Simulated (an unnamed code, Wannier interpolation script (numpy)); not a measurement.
# Strain and the Hall conductivities of LiPd

Aim: follow the Hall conductivities of LiPd as the cell is strained.

Method: LDA, plane waves, spinors with spin–orbit coupling; Wannier interpolation on the unnamed code's states.

Report form: the programs' logs are mostly left out.

## (1) Starting point

The structure is hexagonal, space group P-6m2 (No. 187). Conventional cell: a = 2.767 Å, b = 2.767 Å, c = 4.131 Å, α = 90.00°, β = 90.00°, γ = 120.00°. Nearest to Li lie 6 Pd at 2.61 Å and 6 Li at 2.77 Å. Pd has 6 Li at 2.61 Å and 6 Pd at 2.77 Å nearest. Farther neighbours are not listed.

Structure file:

```cif
data_structure
_symmetry_space_group_name_H-M 'P-6m2'
_symmetry_Int_Tables_number 187
_cell_length_a 2.7673
_cell_length_b 2.7673
_cell_length_c 4.1306
_cell_angle_alpha 90.000
_cell_angle_beta 90.000
_cell_angle_gamma 120.000
_cell_volume 27.39
loop_
_atom_site_label
_atom_site_type_symbol
_atom_site_symmetry_multiplicity
_atom_site_Wyckoff_symbol
_atom_site_fract_x
_atom_site_fract_y
_atom_site_fract_z
_atom_site_occupancy
Li1 Li 1 a 0.00000 0.00000 0.00000 1
Pd1 Pd 1 d 0.33333 0.66667 0.50000 1
```

The cell is taken from the Crystallography Open Database. 

## (2) Self-consistent run, the unnamed code

Without spin–orbit coupling the spin Hall conductivity of a non-magnetic crystal vanishes, so the run uses two-component states. It also sets the energy scale for the windows of the Wannier step. A path through the zone is solved too, as a test for the model.

Input file input.yaml:

```yaml
crystal:
  lattice:
    - [2.7673, 0.0, 0.0]
    - [-1.38365, 2.3965520999, 0.0]
    - [0.0, 0.0, 4.1306]
  atoms:
    - { symbol: Li, position: [0.0, 0.0, 0.0] }
    - { symbol: Pd, position: [0.3333333333, 0.6666666667, 0.5] }
kpoints:
  mp_grid: { grid: [9, 9, 5] }
  band_path:
    path:
      - [0.0, 0.0, 0.0]
      - [0.5, 0.0, 0.0]
      - [0.3333333333, 0.3333333333, 0.0]
      - [0.0, 0.0, 0.0]
      - [0.0, 0.0, 0.5]
      - [0.5, 0.0, 0.5]
    npoints: 15
scf:
  occupations: { method: fermi_dirac, width: 0.05 }
  n_extra_bands: 17
  max_iter: 120
hamiltonian:
  xc: lda
magnetization:
  noncollinear: true
  spin_orbit: true
output:
  write_bands: true
  eigenvalues: true
checkpoint:
  write: ck
```

Run with:

```bash
> dft run input.yaml --threads 4 --pin off --max-ram 9216MiB --backend cpu --events-out ev --progress --plain --runs-dir out
```

Run time: 3 s. Hardware: 4 threads of Intel Xeon Platinum 8488C (Sapphire Rapids), shared host; peak memory 0.45 GiB; 10 s of CPU time.

Numbers from this step:

- Fermi energy: 11.78 eV

The run, held to time reversal, converged; its Fermi energy lies at 11.78 eV on this program's zero.

## (3) The Wannier set

Hall sums need up to millions of k-points, far too many to solve directly. Wannier functions carry the Hamiltonian from a coarse mesh to any point. States in the frozen window are kept exactly on the mesh, and the wide outer window gives the s and p orbitals states to project on.

Trial orbitals: Li 2s, Li 2p, Pd 5s, Pd 5p and Pd 4d (26 spinor functions). The windows are counted from the Fermi energy of the run before: outer to 43.5 eV above it, frozen to 3.0 eV.

input.yaml, the sections that differ from step 2:

```yaml
kpoints:
  mp_grid: { grid: [9, 9, 5] }
checkpoint:
  read: ck
output:
  wannier:
    kmesh: [6, 6, 4]
    projections:
      - { species: Li, l: s, shell: 2 }
      - { species: Li, l: p, shell: 2 }
      - { species: Pd, l: s, shell: 5 }
      - { species: Pd, l: p, shell: 5 }
      - { species: Pd, l: d, shell: 4 }
    seedname: w
    disentanglement: { window: [5.49, 55.24], frozen_window: [5.49, 14.78] }
# crystal, scf, hamiltonian, magnetization: as in step 2
```

It took 11 s on 4 threads; peak memory 0.79 GiB; 29 s of CPU time.

The run wrote the overlaps, projections and energies for the next step.

## (4) Interpolation on dense meshes

The spin Berry curvature peaks sharply where spin–orbit coupling splits states near the Fermi energy, so the sum is repeated on finer meshes, and a temperature smooths the occupation step.

A script picks the subspace from the projections, lowers the spread by a short descent, and takes spin and orbital operators from the orthonormalised projections. Pairs of states closer than 0.02 eV are damped in the spin and orbital sums (the key broadening serves the optics alone). Meshes are rounded to multiples of the Wannier mesh, and the results are averaged over the point group, which imposes its zeros and equalities. The tops of the windows are set anew from the energies on the Wannier mesh. 

Input file berry.in:

```
seed = w
model = projections
fermi_energy = 11.77621
temperature = 300
threads = 4
electrons = 11
meshes = 30 30 20  66 66 44  102 102 68
reduce_mesh = true
outer_window = 5.49 54.35
frozen_window = 5.49 14.78
subspace_iterations = 15
spread_steps = 150
start = atomic
broadening = 0.1
plane = -0.5 -0.0 -0.5  1 0 0  0 0 1
plane_points = 61
node_window = 0.2
node_mesh = 14
bands_file = bands.tsv
path = 0 0 0  0.5 0 0  0.33333333 0.33333333 0  0 0 0  0 0 0.5  0.5 0 0.5
check_window = 1.5
```

Run with:

```bash
> python berry.py berry.in
```

Wall time 54 s (4 threads); peak memory 0.47 GiB; 2.3 min of CPU time.

Counting electrons on the dense mesh moves the Fermi energy by -158 meV from the typed one; the mesh and smearing of the self-consistent run and the miss of the model all enter. All sums of the script use the moved value.

The model follows the run's bands within 1.5 eV of the Fermi energy to 6.1 meV r.m.s. and 31 meV at worst, inside the 50 and 400 meV that were set as limits.

On the meshes from coarse to fine the spin Hall component z:xy at 300 K reads 769, 841 and 814 (hbar/e) S/cm. The last step changes it by about 3 %.

T = 300 K, mesh [102, 102, 68]. Spin Hall conductivity against shift of the Fermi energy, zero at the neutral filling; values in (hbar/e) S/cm:

```
shift of the Fermi energy (eV)  z:xy  x:yz  y:zx
                         -1.50   664  -516  79.8
                         -1.40   527  -601   134
                         -1.35   724  -397   172
                         -1.25   837  96.4   205
                         -1.20   881  86.5   191
                         -1.10   969  -2.4   118
                         -1.00   756  31.3  73.6
                         -0.95   636  55.8  65.7
                         -0.85   551   139  66.9
                         -0.75   579   218  68.6
                         -0.70   618   257  67.8
                         -0.60   744   304    69
                         -0.55   836   341  68.3
                         -0.45  1016   389  64.9
                         -0.35  1179   416  54.6
                         -0.30  1242   430  46.4
                         -0.20  1237   432  32.5
                         -0.10  1031   438  21.8
                         -0.05   926   413  18.8
                          0.00   814   415    16
                          0.05   722   412  14.7
                          0.10   644   393    14
                          0.20   524   417  13.6
                          0.30   440   403    12
                          0.35   412   414  10.2
                          0.45   360   405   5.6
                          0.55   320   423   6.3
                          0.60   304   424   8.2
                          0.70   275   432  14.9
                          0.75   262   445  21.4
                          0.85   239   449  32.3
                          0.95   219   463  39.7
                          1.00   211   454  46.2
                          1.10   195   479  78.3
                          1.20   178   496   141
                          1.25   170   522   192
                          1.35   157   581   279
                          1.40   153   638   294
                          1.50   156   738   236
```

## (5) Self-consistent run, the unnamed code

The cell is changed (volume strain -0.060, counted from the unstrained cell), and the chain is run anew.

The cell differs from the one that the last finished run ended in (a 2.767 → 2.711 Å, b 2.767 → 2.711 Å, c 4.131 → 4.046 Å).

input.yaml, the sections that differ from step 3:

```yaml
crystal:
  lattice:
    - [2.71080864, 0.0, 0.0]
    - [-1.35540432, 2.34762915, 0.0]
    - [0.0, 0.0, 4.04627838]
  atoms:
    - { symbol: Li, position: [0.0, 0.0, 0.0] }
    - { symbol: Pd, position: [0.3333333333, 0.6666666667, 0.5] }
kpoints:
  mp_grid: { grid: [9, 9, 5] }
  band_path:
    path:
      - [0.0, 0.0, 0.0]
      - [0.4999999998, 3.0e-10, 0.0]
      - [0.3333333332, 0.3333333338, 0.0]
      - [0.0, 0.0, 0.0]
      - [0.0, 0.0, 0.5]
      - [0.4999999998, 3.0e-10, 0.5]
    npoints: 15
output:
  write_bands: true
  eigenvalues: true
checkpoint:
  write: ck
# scf, hamiltonian, magnetization: as in step 3
```

Run with:

```bash
> dft run input.yaml --threads 4 --pin off --max-ram 9216MiB --backend cpu --events-out ev --progress --plain --runs-dir out
```

The job ended after 3.2 s (4 threads; peak memory 0.45 GiB).

This step gave:

| Quantity | Value |
| --- | --- |
| Fermi energy | 12.82 eV |

The run, held to time reversal, converged; its Fermi energy lies at 12.82 eV on this program's zero.

## (6) Overlaps and projections

The Wannier step is made anew for this run.

Trial orbitals: Li 2s, Li 2p, Pd 5s, Pd 5p and Pd 4d (26 spinor functions). The windows are counted from the Fermi energy of the run before: outer to 45.3 eV above it, frozen to 3.0 eV.

input.yaml, the sections that differ from step 5:

```yaml
kpoints:
  mp_grid: { grid: [9, 9, 5] }
checkpoint:
  read: ck
output:
  wannier:
    kmesh: [6, 6, 4]
    projections:
      - { species: Li, l: s, shell: 2 }
      - { species: Li, l: p, shell: 2 }
      - { species: Pd, l: s, shell: 5 }
      - { species: Pd, l: p, shell: 5 }
      - { species: Pd, l: d, shell: 4 }
    seedname: w
    disentanglement: { window: [6.22, 58.11], frozen_window: [6.22, 15.82] }
# crystal, scf, hamiltonian, magnetization: as in step 5
```

It took 11 s on 4 threads; peak memory 0.77 GiB; 30 s of CPU time.

The run wrote the overlaps, projections and energies for the next step.

## (7) Sums over the zone

The script again builds its own model from the overlaps and sums it.

Input file berry.in:

```
seed = w
model = projections
fermi_energy = 12.81776
temperature = 300
threads = 4
electrons = 11
meshes = 30 30 20  66 66 44  102 102 68
reduce_mesh = true
outer_window = 6.22 57.75
frozen_window = 6.22 15.82
subspace_iterations = 15
spread_steps = 150
start = atomic
l_leaves_out = 2 4  # p shells of the metals
broadening = 0.1
plane = -0.0 -0.5 -0.5  0 1 0  0 0 1
plane_points = 61
node_window = 0.2
node_mesh = 14
bands_file = bands.tsv
path = 0 0 0  0.5 3e-10 0  0.33333333 0.33333333 0  0 0 0  0 0 0.5  0.5 3e-10 0.5
check_window = 1.5
```

Run with:

```bash
> python berry.py berry.in
```

The job ended after 64 s (4 threads; peak memory 0.52 GiB; 2.8 min of CPU time).

Counting electrons on the dense mesh moves the Fermi energy by -142 meV from the typed one; the mesh and smearing of the self-consistent run and the miss of the model all enter. All sums of the script use the moved value.

The model follows the run's bands within 1.5 eV of the Fermi energy to 6.4 meV r.m.s. and 42 meV at worst, inside the 50 and 400 meV that were set as limits.

On the meshes from coarse to fine the spin Hall component z:xy at 300 K reads 787, 894 and 898 (hbar/e) S/cm. The last step changes it by under 1 %.

## (8) The state with spin–orbit coupling, the unnamed code

The cell is changed (axial strain +0.040, counted from the unstrained cell), and the chain is run anew.

The cell differs from the one that the last finished run ended in (c 4.046 → 4.296 Å; other edges change by under 0.2 %).

input.yaml, the sections that differ from step 6:

```yaml
crystal:
  lattice:
    - [2.7135609, 0.0, 0.0]
    - [-1.35678045, 2.35001268, 0.0]
    - [0.0, 0.0, 4.295824]
  atoms:
    - { symbol: Li, position: [0.0, 0.0, 0.0] }
    - { symbol: Pd, position: [0.3333333333, 0.6666666667, 0.5] }
kpoints:
  mp_grid: { grid: [9, 9, 5] }
  band_path:
    path:
      - [0.0, 0.0, 0.0]
      - [0.4999999995, 6.0e-10, 0.0]
      - [0.333333333, 0.3333333343, 0.0]
      - [0.0, 0.0, 0.0]
      - [0.0, 0.0, 0.5]
      - [0.4999999995, 6.0e-10, 0.5]
    npoints: 15
output:
  write_bands: true
  eigenvalues: true
checkpoint:
  write: ck
# scf, hamiltonian, magnetization: as in step 6
```

Run with:

```bash
> dft run input.yaml --threads 4 --pin off --max-ram 9216MiB --backend cpu --events-out ev --progress --plain --runs-dir out
```

It took 3.1 s on 4 threads; peak memory 0.47 GiB; 11 s of CPU time.

Read from the output:

```yaml
fermi_energy: 11.83 eV
```

The run, held to time reversal, converged; its Fermi energy lies at 11.83 eV on this program's zero.

## (9) Wannier functions

Trial orbitals: Li 2s, Li 2p, Pd 5s, Pd 5p and Pd 4d (26 spinor functions). The windows are counted from the Fermi energy of the run before: outer to 43.5 eV above it, frozen to 3.0 eV.

input.yaml, the sections that differ from step 8:

```yaml
kpoints:
  mp_grid: { grid: [9, 9, 5] }
checkpoint:
  read: ck
output:
  wannier:
    kmesh: [6, 6, 3]
    projections:
      - { species: Li, l: s, shell: 2 }
      - { species: Li, l: p, shell: 2 }
      - { species: Pd, l: s, shell: 5 }
      - { species: Pd, l: p, shell: 5 }
      - { species: Pd, l: d, shell: 4 }
    seedname: w
    disentanglement:
      window: [5.43, 55.29]
      frozen_window: [5.43, 14.83]
      conv_tol: 1.0e-07
      mix: 1.0
    minimise: true
    conv_tol: 1.0e-05
    max_iter: 1500
    write_tb: true
# crystal, scf, hamiltonian, magnetization: as in step 8
```

Elapsed: 17 s, on 4 threads; peak memory 0.67 GiB.

This step gave:

```
gauge-invariant spread                         : 18.45 Å²
total spread                                   : 23.28 Å²
line searches of the spread                    : 78
subspace iterations                            : 95
mean miss of frozen states between mesh points : 0.01491 eV
```

## (10) Sums over the zone

Input file berry.in:

```
seed = w
model = projections
fermi_energy = 11.82688
temperature = 300
threads = 4
electrons = 11
meshes = 36 36 18  72 72 36  108 108 54
reduce_mesh = true
outer_window = 5.43 52.62
frozen_window = 5.43 14.83
subspace_iterations = 15
spread_steps = 150
start = atomic
l_leaves_out = 2 4  # p shells of the metals
broadening = 0.1
plane = -0.5 -0.5 -0.0  1 0 0  0 1 0
plane_points = 61
node_window = 0.2
node_mesh = 14
bands_file = bands.tsv
path = 0 0 0  0.5 6e-10 0  0.33333333 0.33333333 0  0 0 0  0 0 0.5  0.5 6e-10 0.5
check_window = 1.5
```

Run with:

```bash
> python berry.py berry.in
```

The job ended after 54 s (4 threads; peak memory 0.37 GiB).

Counting electrons on the dense mesh moves the Fermi energy by -71 meV from the typed one; the mesh and smearing of the self-consistent run and the miss of the model all enter. All sums of the script use the moved value.

The model follows the run's bands within 1.5 eV of the Fermi energy to 18 meV r.m.s. and 79 meV at worst, inside the 50 and 400 meV that were set as limits.

On the meshes from coarse to fine the spin Hall component z:xy at 300 K reads 889, 953 and 964 (hbar/e) S/cm. The last step changes it by about 1 %, so at the Fermi energy the sum has settled for this model.

## (11) Side by side

```
                 run  spin Hall conductivity ((hbar/e) S/cm)  miss along the path near the Fermi energy, r.m.s. (eV)  core-minutes
          unstrained                                     814                                                 0.00614           4.5
volume strain -0.060                                     898                                                 0.00643           5.2
 axial strain +0.040                                     964                                                  0.0176           4.9
```

The runs together, line x:yz. The spin Hall conductivity, x:yz by shift of the Fermi energy, zero at the neutral filling; values in (hbar/e) S/cm:

```
shift of the Fermi energy (eV)  unstrained  volume strain -0.060  axial strain +0.040
                         -1.50        -516                  -589                 -371
                         -1.35        -397                   194                 -278
                         -1.20        86.5                    80                  134
                         -1.05         3.4                  42.1                 44.8
                         -0.95        55.8                  98.6                 58.2
                         -0.80         190                   162                  151
                         -0.65         281                   233                  226
                         -0.50         352                   338                  308
                         -0.35         416                   419                  383
                         -0.20         432                   446                  434
                         -0.05         413                   418                  434
                          0.00         415                   416                  428
                          0.05         412                   403                  417
                          0.20         417                   392                  404
                          0.35         414                   394                  410
                          0.50         412                   400                  418
                          0.65         424                   421                  440
                          0.80         451                   452                  484
                          0.95         463                   475                  584
                          1.05         464                   475                  693
                          1.20         496                   534                  834
                          1.35         581                   676                  720
                          1.50         738                   748                  519
```

The three components z:xy, x:yz and y:zx, in (ħ/e) S/cm:

```
                 run  z:xy  x:yz  y:zx
          unstrained   814   415    16
volume strain -0.060   898   416    16
 axial strain +0.040   964   428    41
```

## (12) Outcome

```yaml
spin_hall_conductivity_z_xy_unstrained: 814 (hbar/e) S/cm
spin_hall_conductivity_z_xy_volume_strain_minus_0p060: 898 (hbar/e) S/cm
spin_hall_conductivity_z_xy_axial_strain_plus_0p040: 964 (hbar/e) S/cm
```

The component that moves most, z:xy, spans 814 to 964 (ħ/e) S/cm over the 3 runs whose values stand. Atoms moved with the cell and were not relaxed. The key l_leaves_out is set in some of the runs alone, so the orbital Hall values in their logs rest on different operators. Some of the Wannier steps also ran the program's own minimisation, which adds to their cost and isn't used in the sums. Axial strain changes the main axis by the stated share at fixed volume. Only the intrinsic part is computed; wherever there are carriers, scattering adds side-jump and skew parts of either sign.

[Logs and program files are shortened in this print: banners, set-up blocks, solver, clock and traceback lines can be left out without a mark of their own.]

[Logs are printed without paths, hosts, clocks, repeated set-up lines and the standing remarks that a program may print on its own settings, such as how far it seeks lower states.]

[Hosts, paths, dates, database ids (printed as entryN), source tags and the programs' standing remarks are cut or masked in the printed files.]

[Where a cell is said to come from a database of computed structures, the database is the Materials Project.]

[Lattice constants of own cells that a recipe calls measured were typed without a cited source.]
